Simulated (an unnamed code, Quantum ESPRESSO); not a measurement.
# CdSe: band edges in two programs, part 2 of 4

Aim: do two plane-wave programs agree on the gap, masses and deformation potentials of CdSe?

Quantum ESPRESSO 7.5 and the unnamed code; DFT LDA, scalar-relativistic, plane waves, GBRV ultrasoft pseudopotentials (the session's first sound run).

So far, gap on the ground-state mesh (eV): step 2 (ground state, Quantum ESPRESSO) 0.365.

## 3. Bands over the whole zone, Quantum ESPRESSO

A mesh of 20×20×20 points at fixed density shows where the extrema lie and feeds the interpolation.

nscf.in

```
&CONTROL
  verbosity = 'high'
  calculation = 'nscf'
  prefix      = 'x'
  outdir      = './tmp'
  pseudo_dir  = './pseudo'
/
&SYSTEM
  nbnd = 17
  ibrav       = 0
  nat         = 2
  ntyp        = 2
  ecutwfc     = 40.0
  ecutrho     = 240.0
  occupations = 'smearing'
  smearing    = 'gaussian'
  degauss     = 0.002
/
&ELECTRONS
  diago_full_acc = .true.
  diago_thr_init = 1.0d-9
  conv_thr         = 1.0d-12
  mixing_beta      = 0.7
  electron_maxstep = 100
/
ATOMIC_SPECIES
 Cd    112.4140  Cd.upf
 Se     78.9710  Se.upf
CELL_PARAMETERS angstrom
     0.000000000    3.007511480    3.007511480
     3.007511480    0.000000000    3.007511480
     3.007511480    3.007511480    0.000000000
ATOMIC_POSITIONS crystal
 Cd     0.000000000   0.000000000   0.000000000
 Se     0.750000000   0.750000000   0.750000000
K_POINTS automatic
 20 20 20 0 0 0
```

Command:

```sh
> OMP_NUM_THREADS=1 mpirun -n 4 pw.x -nk 4 -in nscf.in > nscf.out
```

The program printed:

```text
[banner, memory and clock lines left out]
Program PWSCF v.7.5

     Atomic positions and unit cell read from directory:
     ./tmp/x.save/

     Message from routine setup:
     using ibrav=0 with symmetry is DISCOURAGED, use correct ibrav instead

     G-vector sticks info

     bravais-lattice index     =            0
     lattice parameter (alat)  =       8.0375  a.u.
     unit-cell volume          =     367.1542 (a.u.)^3
     number of atoms/cell      =            2
     number of atomic types    =            2
     number of electrons       =        18.00
     number of Kohn-Sham states=           17
     kinetic-energy cutoff     =      40.0000  Ry
     charge density cutoff     =     240.0000  Ry
     Exchange-correlation= SLA  PZ   NOGX NOGC
                           (   1   1   0   0   0   0   0)

     celldm(1)=   8.037503  celldm(2)=   0.000000  celldm(3)=   0.000000
     celldm(4)=   0.000000  celldm(5)=   0.000000  celldm(6)=   0.000000

     crystal axes: (cart. coord. in units of alat)
               a(1) = (   0.000000   0.707107   0.707107 )
               a(2) = (   0.707107   0.000000   0.707107 )
               a(3) = (   0.707107   0.707107   0.000000 )

     reciprocal axes: (cart. coord. in units 2 pi/alat)
               b(1) = ( -0.707107  0.707107  0.707107 )
               b(2) = (  0.707107 -0.707107  0.707107 )
               b(3) = (  0.707107  0.707107 -0.707107 )

     PseudoPot. # 1 for Cd read from file:
     ./pseudo/Cd.upf
     Pseudo is Ultrasoft + core correction, Zval = 12.0
     Using radial grid of  889 points,  6 beta functions with:
                l(1) =   0
                l(2) =   0
                l(3) =   1
                l(4) =   1
                l(5) =   2
                l(6) =   2
     Q(r) pseudized with  6 coefficients,  rinner =    1.000   1.000   1.000
                                                       1.000   1.000

     PseudoPot. # 2 for Se read from file:
     ./pseudo/Se.upf
     Pseudo is Ultrasoft + core correction, Zval =  6.0
     Using radial grid of  877 points,  6 beta functions with:
                l(1) =   0
                l(2) =   0
                l(3) =   1
                l(4) =   1
                l(5) =   2
                l(6) =   2
     Q(r) pseudized with  8 coefficients,  rinner =    1.300   1.300   1.300
                                                       1.300   1.300

     atomic species   valence    mass     pseudopotential
     Cd               12.00   112.41400     Cd( 1.00)
     Se                6.00    78.97100     Se( 1.00)

     24 Sym. Ops. (no inversion) found

   Cartesian axes

     site n.     atom                  positions (alat units)
         1        Cd     tau(   1) = (   0.0000000   0.0000000   0.0000000  )
         2        Se     tau(   2) = (   1.0606602   1.0606602   1.0606602  )

   Crystallographic axes

     site n.     atom                  positions (cryst. coord.)
         1        Cd     tau(   1) = (  0.0000000  0.0000000  0.0000000  )
         2        Se     tau(   2) = (  0.7500000  0.7500000  0.7500000  )

     number of k points=   256  Gaussian smearing, width (Ry)=  0.0020
                       cart. coord. in units 2pi/alat
        k(    1) = (   0.0000000   0.0000000   0.0000000), wk =   0.0002500
        k(    2) = (   0.0353553   0.0353553  -0.0353553), wk =   0.0020000
        k(    3) = (   0.0707107   0.0707107  -0.0707107), wk =   0.0020000
        k(    4) = (   0.1060660   0.1060660  -0.1060660), wk =   0.0020000
        k(    5) = (   0.1414214   0.1414214  -0.1414214), wk =   0.0020000
        k(    6) = (   0.1767767   0.1767767  -0.1767767), wk =   0.0020000
        [...]

                       cryst. coord.
        k(    1) = (   0.0000000   0.0000000   0.0000000), wk =   0.0002500
        k(    2) = (  -0.0000000  -0.0000000   0.0500000), wk =   0.0020000
        k(    3) = (  -0.0000000  -0.0000000   0.1000000), wk =   0.0020000
        k(    4) = (   0.0000000   0.0000000   0.1500000), wk =   0.0020000
        k(    5) = (  -0.0000000  -0.0000000   0.2000000), wk =   0.0020000
        k(    6) = (   0.0000000   0.0000000   0.2500000), wk =   0.0020000
        [...]

     Dense  grid:    23049 G-vectors     FFT dimensions: (  40,  40,  40)

     Smooth grid:    12507 G-vectors     FFT dimensions: (  36,  36,  36)

     Check: negative core charge=   -0.000001

     The potential is recalculated from file :
     ./tmp/x.save/charge-density

     negative rho (up, down):  2.192E-02 0.000E+00
     Starting wfcs are   13 randomized atomic wfcs +    4 random wfcs

     Band Structure Calculation
     Davidson diagonalization with overlap

     Computing kpt #:     1  of    64 on this pool

     Computing kpt #:     2  of    64 on this pool

     Computing kpt #:     3  of    64 on this pool

     Computing kpt #:     4  of    64 on this pool

     Computing kpt #:     5  of    64 on this pool

     Computing kpt #:     6  of    64 on this pool

     Computing kpt #:     7  of    64 on this pool

     Computing kpt #:     8  of    64 on this pool

     Computing kpt #:     9  of    64 on this pool

     Computing kpt #:    10  of    64 on this pool

     Computing kpt #:    11  of    64 on this pool

     Computing kpt #:    12  of    64 on this pool

     Computing kpt #:    13  of    64 on this pool

     Computing kpt #:    14  of    64 on this pool

     Computing kpt #:    15  of    64 on this pool

     Computing kpt #:    16  of    64 on this pool

[...]
Computing kpt #:    57  of    64 on this pool

     Computing kpt #:    58  of    64 on this pool

     Computing kpt #:    59  of    64 on this pool

     Computing kpt #:    60  of    64 on this pool

     Computing kpt #:    61  of    64 on this pool

     Computing kpt #:    62  of    64 on this pool

     Computing kpt #:    63  of    64 on this pool

     Computing kpt #:    64  of    64 on this pool

     ethr =  1.00E-09,  avg # of iterations = 48.5

     End of band structure calculation

          k = 0.0000 0.0000 0.0000 (  1471 PWs)   bands (ev):

    -7.4741  -2.6135  -2.6135  -2.6135  -2.1940  -2.1940   5.4274   5.4274
     5.4274   5.7921  11.1985  11.1985  11.1985  15.0074  16.6798  16.6798
    17.3518

          k = 0.0354 0.0354-0.0354 (  1540 PWs)   bands (ev):

    -7.4642  -2.6105  -2.6105  -2.6066  -2.1946  -2.1946   4.9971   5.4034
     5.4034   6.1846  11.1420  11.2369  11.2369  15.1756  16.3636  16.3636
    17.1835

          k = 0.0707 0.0707-0.0707 (  1543 PWs)   bands (ev):

    -7.4352  -2.6012  -2.6012  -2.5841  -2.1953  -2.1953   4.4027   5.3353
     5.3353   6.6611  11.0267  11.3431  11.3431  15.5712  15.9447  15.9447
    16.9116

          k = 0.1061 0.1061-0.1061 (  1546 PWs)   bands (ev):

    -7.3899  -2.5871  -2.5871  -2.5441  -2.1958  -2.1958   3.7871   5.2334
     5.2334   7.0651  10.9573  11.4903  11.4903  15.6309  15.6309  15.7737
    17.0472

     [... levels at further points cut ...]
          k =-0.7071 0.3536 0.0000 (  1564 PWs)   bands (ev):

    -6.9251  -2.4132  -2.3980  -2.2336  -2.1928  -1.6675   1.1579   2.9856
     3.0088  10.4433  10.4887  11.7450  12.8450  15.9522  18.0109  18.5432
    18.7249

     the Fermi energy is     5.6181 ev
     (compare with:     5.5542 eV, computed in scf)

     XML data file, pseudopotentials, collected wavefunctions
```

Hardware: 4 MPI ranks of Arm Neoverse V1, shared host.

This step gave:

| Quantity | Value |
| --- | --- |
| gap on the band mesh | 0.3646 eV |

## 4. Effective masses, Quantum ESPRESSO

Central differences along 13 directions give the curvature at each extremum. Two step lengths are used, which the caption names.

bands.in, as its differences from nscf.in of step 3:

```diff
@@ -2,3 +2,3 @@
   verbosity = 'high'
-  calculation = 'nscf'
+  calculation = 'bands'
   prefix      = 'x'
@@ -35,3 +35,12 @@
  Se     0.750000000   0.750000000   0.750000000
-K_POINTS automatic
- 20 20 20 0 0 0
+K_POINTS crystal
+ 106
+   0.000000000  0.000000000  0.000000000 1
+   0.000000000  0.003829283  0.003829283 1
+   0.003829283  0.000000000  0.003829283 1
+   0.003829283  0.003829283  0.000000000 1
+   0.002707712  0.002707712  0.005415423 1
+  -0.002707712  0.002707712  0.000000000 1
+   0.002707712  0.005415423  0.002707712 1
+  -0.002707712  0.000000000  0.002707712 1
+      [... 98 more points cut here ...]
```

Command:

```sh
> OMP_NUM_THREADS=1 mpirun -n 4 pw.x -nk 4 -in bands.in > bands.out
```

The program printed:

```text
[banner, memory and clock lines left out]
Program PWSCF v.7.5

     Atomic positions and unit cell read from directory:
     ./tmp/x.save/

     Message from routine setup:
     using ibrav=0 with symmetry is DISCOURAGED, use correct ibrav instead

     G-vector sticks info

     bravais-lattice index     =            0
     lattice parameter (alat)  =       8.0375  a.u.
     unit-cell volume          =     367.1542 (a.u.)^3
     number of atoms/cell      =            2
     number of atomic types    =            2
     number of electrons       =        18.00
     number of Kohn-Sham states=           17
     kinetic-energy cutoff     =      40.0000  Ry
     charge density cutoff     =     240.0000  Ry
     Exchange-correlation= SLA  PZ   NOGX NOGC
                           (   1   1   0   0   0   0   0)

     celldm(1)=   8.037503  celldm(2)=   0.000000  celldm(3)=   0.000000
     celldm(4)=   0.000000  celldm(5)=   0.000000  celldm(6)=   0.000000

     crystal axes: (cart. coord. in units of alat)
               a(1) = (   0.000000   0.707107   0.707107 )
               a(2) = (   0.707107   0.000000   0.707107 )
               a(3) = (   0.707107   0.707107   0.000000 )

     reciprocal axes: (cart. coord. in units 2 pi/alat)
               b(1) = ( -0.707107  0.707107  0.707107 )
               b(2) = (  0.707107 -0.707107  0.707107 )
               b(3) = (  0.707107  0.707107 -0.707107 )

     PseudoPot. # 1 for Cd read from file:
     ./pseudo/Cd.upf
     Pseudo is Ultrasoft + core correction, Zval = 12.0
     Using radial grid of  889 points,  6 beta functions with:
                l(1) =   0
                l(2) =   0
                l(3) =   1
                l(4) =   1
                l(5) =   2
                l(6) =   2
     Q(r) pseudized with  6 coefficients,  rinner =    1.000   1.000   1.000
                                                       1.000   1.000

     PseudoPot. # 2 for Se read from file:
     ./pseudo/Se.upf
     Pseudo is Ultrasoft + core correction, Zval =  6.0
     Using radial grid of  877 points,  6 beta functions with:
                l(1) =   0
                l(2) =   0
                l(3) =   1
                l(4) =   1
                l(5) =   2
                l(6) =   2
     Q(r) pseudized with  8 coefficients,  rinner =    1.300   1.300   1.300
                                                       1.300   1.300

     atomic species   valence    mass     pseudopotential
     Cd               12.00   112.41400     Cd( 1.00)
     Se                6.00    78.97100     Se( 1.00)

     24 Sym. Ops. (no inversion) found

   Cartesian axes

     site n.     atom                  positions (alat units)
         1        Cd     tau(   1) = (   0.0000000   0.0000000   0.0000000  )
         2        Se     tau(   2) = (   1.0606602   1.0606602   1.0606602  )

   Crystallographic axes

     site n.     atom                  positions (cryst. coord.)
         1        Cd     tau(   1) = (  0.0000000  0.0000000  0.0000000  )
         2        Se     tau(   2) = (  0.7500000  0.7500000  0.7500000  )

     number of k points=   106  Gaussian smearing, width (Ry)=  0.0020
                       cart. coord. in units 2pi/alat
        k(    1) = (   0.0000000   0.0000000   0.0000000), wk =   0.0188679
        k(    2) = (   0.0054154  -0.0000000   0.0000000), wk =   0.0188679
        k(    3) = (  -0.0000000   0.0054154   0.0000000), wk =   0.0188679
        k(    4) = (   0.0000000  -0.0000000   0.0054154), wk =   0.0188679
        k(    5) = (   0.0038293   0.0038293   0.0000000), wk =   0.0188679
        k(    6) = (   0.0038293  -0.0038293   0.0000000), wk =   0.0188679
        [...]

                       cryst. coord.
        k(    1) = (   0.0000000   0.0000000   0.0000000), wk =   0.0188679
        k(    2) = (  -0.0000000   0.0038293   0.0038293), wk =   0.0188679
        k(    3) = (   0.0038293  -0.0000000   0.0038293), wk =   0.0188679
        k(    4) = (   0.0038293   0.0038293  -0.0000000), wk =   0.0188679
        k(    5) = (   0.0027077   0.0027077   0.0054154), wk =   0.0188679
        k(    6) = (  -0.0027077   0.0027077   0.0000000), wk =   0.0188679
        [...]

     Dense  grid:    23049 G-vectors     FFT dimensions: (  40,  40,  40)

     Smooth grid:    12507 G-vectors     FFT dimensions: (  36,  36,  36)

     Check: negative core charge=   -0.000001

     The potential is recalculated from file :
     ./tmp/x.save/charge-density

     negative rho (up, down):  2.192E-02 0.000E+00
     Starting wfcs are   13 randomized atomic wfcs +    4 random wfcs

     Band Structure Calculation
     Davidson diagonalization with overlap

     Computing kpt #:     1  of    27 on this pool

     Computing kpt #:     2  of    27 on this pool

     Computing kpt #:     3  of    27 on this pool

     Computing kpt #:     4  of    27 on this pool

     Computing kpt #:     5  of    27 on this pool

     Computing kpt #:     6  of    27 on this pool

     Computing kpt #:     7  of    27 on this pool

     Computing kpt #:     8  of    27 on this pool

     Computing kpt #:     9  of    27 on this pool

     Computing kpt #:    10  of    27 on this pool

     Computing kpt #:    11  of    27 on this pool

     Computing kpt #:    12  of    27 on this pool

     Computing kpt #:    13  of    27 on this pool

     Computing kpt #:    14  of    27 on this pool

     Computing kpt #:    15  of    27 on this pool

     Computing kpt #:    16  of    27 on this pool

[...]
Computing kpt #:    20  of    27 on this pool

     Computing kpt #:    21  of    27 on this pool

     Computing kpt #:    22  of    27 on this pool

     Computing kpt #:    23  of    27 on this pool

     Computing kpt #:    24  of    27 on this pool

     Computing kpt #:    25  of    27 on this pool

     Computing kpt #:    26  of    27 on this pool

     Computing kpt #:    27  of    27 on this pool

     ethr =  1.00E-09,  avg # of iterations = 66.9

     End of band structure calculation

          k = 0.0000 0.0000 0.0000 (  1471 PWs)   bands (ev):

    -7.4741  -2.6135  -2.6135  -2.6135  -2.1940  -2.1940   5.4274   5.4274
     5.4274   5.7921  11.1985  11.1985  11.1985  15.0074  16.6798  16.6798
    17.3518

          k = 0.0054-0.0000 0.0000 (  1499 PWs)   bands (ev):

    -7.4740  -2.6136  -2.6136  -2.6135  -2.1942  -2.1940   5.4209   5.4270
     5.4270   5.7987  11.1975  11.1990  11.1990  15.0088  16.6717  16.6799
    17.3523

          k =-0.0000 0.0054 0.0000 (  1499 PWs)   bands (ev):

    -7.4740  -2.6136  -2.6136  -2.6135  -2.1942  -2.1940   5.4209   5.4270
     5.4270   5.7987  11.1975  11.1990  11.1990  15.0088  16.6717  16.6799
    17.3523

          k = 0.0000-0.0000 0.0054 (  1499 PWs)   bands (ev):

    -7.4740  -2.6136  -2.6136  -2.6135  -2.1942  -2.1940   5.4209   5.4270
     5.4270   5.7987  11.1975  11.1990  11.1990  15.0088  16.6717  16.6799
    17.3523

     [... levels at further points cut ...]
          k = 0.0117-0.0117-0.0117 (  1522 PWs)   bands (ev):

    -7.4730  -2.6133  -2.6133  -2.6129  -2.1943  -2.1943   5.3457   5.4247
     5.4247   5.8696  11.1917  11.2028  11.2028  15.0268  16.6280  16.6280
    17.3305

     XML data file, pseudopotentials, collected wavefunctions
```

Hardware: 4 MPI ranks.

Numbers from this step:

```
gap                             : 0.3646 eV
least direct gap at the extrema : 0.3646 eV
```

Principal masses from central differences at 0.008 and 0.03 1/Å; none where several bands meet, where no mass tensor could be fitted or where the gap at the point is too small for a parabola; 0.04 and 0.08 1/Å away from Γ, extrapolated to zero step, since the plane-wave count jumps with k. Band extrema:

```
      band  point  k1  k2  k3  valleys in the zone  degeneracy  E - E_VBM (eV)  direct gap there (eV)  m1 (m_e)  m2 (m_e)  m3 (m_e)  DOS mass of one valley (m_e)  conductivity mass (m_e)  non-parabolicity (1/eV)
conduction      Γ   0   0   0                    1           1          0.3646                 0.3646    0.0367    0.0367    0.0367                        0.0367                   0.0367                      2.5
   valence      Γ   0   0   0                    1           3               0                 0.3646         -         -         -                             -                        -                        -
```

Cartesian directions of the cell. Directional masses, by row:

```
      band  point  branch from the edge  offset from the edge (eV)  m along 100 (m_e)  m along 010 (m_e)  m along 001 (m_e)  m along 110 (m_e)  m along 101 (m_e)  m along 011 (m_e)  m along 111 (m_e)
conduction      Γ                     1                          0             0.0367             0.0367             0.0367             0.0368             0.0368             0.0368             0.0368
   valence      Γ                     1                          0               0.58               0.58               0.58               2.72               2.72               2.72               1.26
   valence      Γ                     2                          0               0.58               0.58               0.58              0.582              0.582              0.582               1.26
   valence      Γ                     3                          0             0.0372             0.0372             0.0372             0.0355             0.0355             0.0355              0.035
```

The refined gap is 0.365 eV, within a few meV of the value on the ground-state mesh. The valence top is threefold here, which spin–orbit coupling would split.

[end of part 2 of 4]

[Launcher and loader lines and one remark on files are left out of these logs.]

[Logs are printed without paths, hosts, clocks, repeated set-up lines and the standing remarks that a program may print on its own settings, such as how far it seeks lower states.]

[Hosts, paths, dates, database ids (printed as entryN), source tags and the programs' standing remarks are cut or masked in the printed files.]
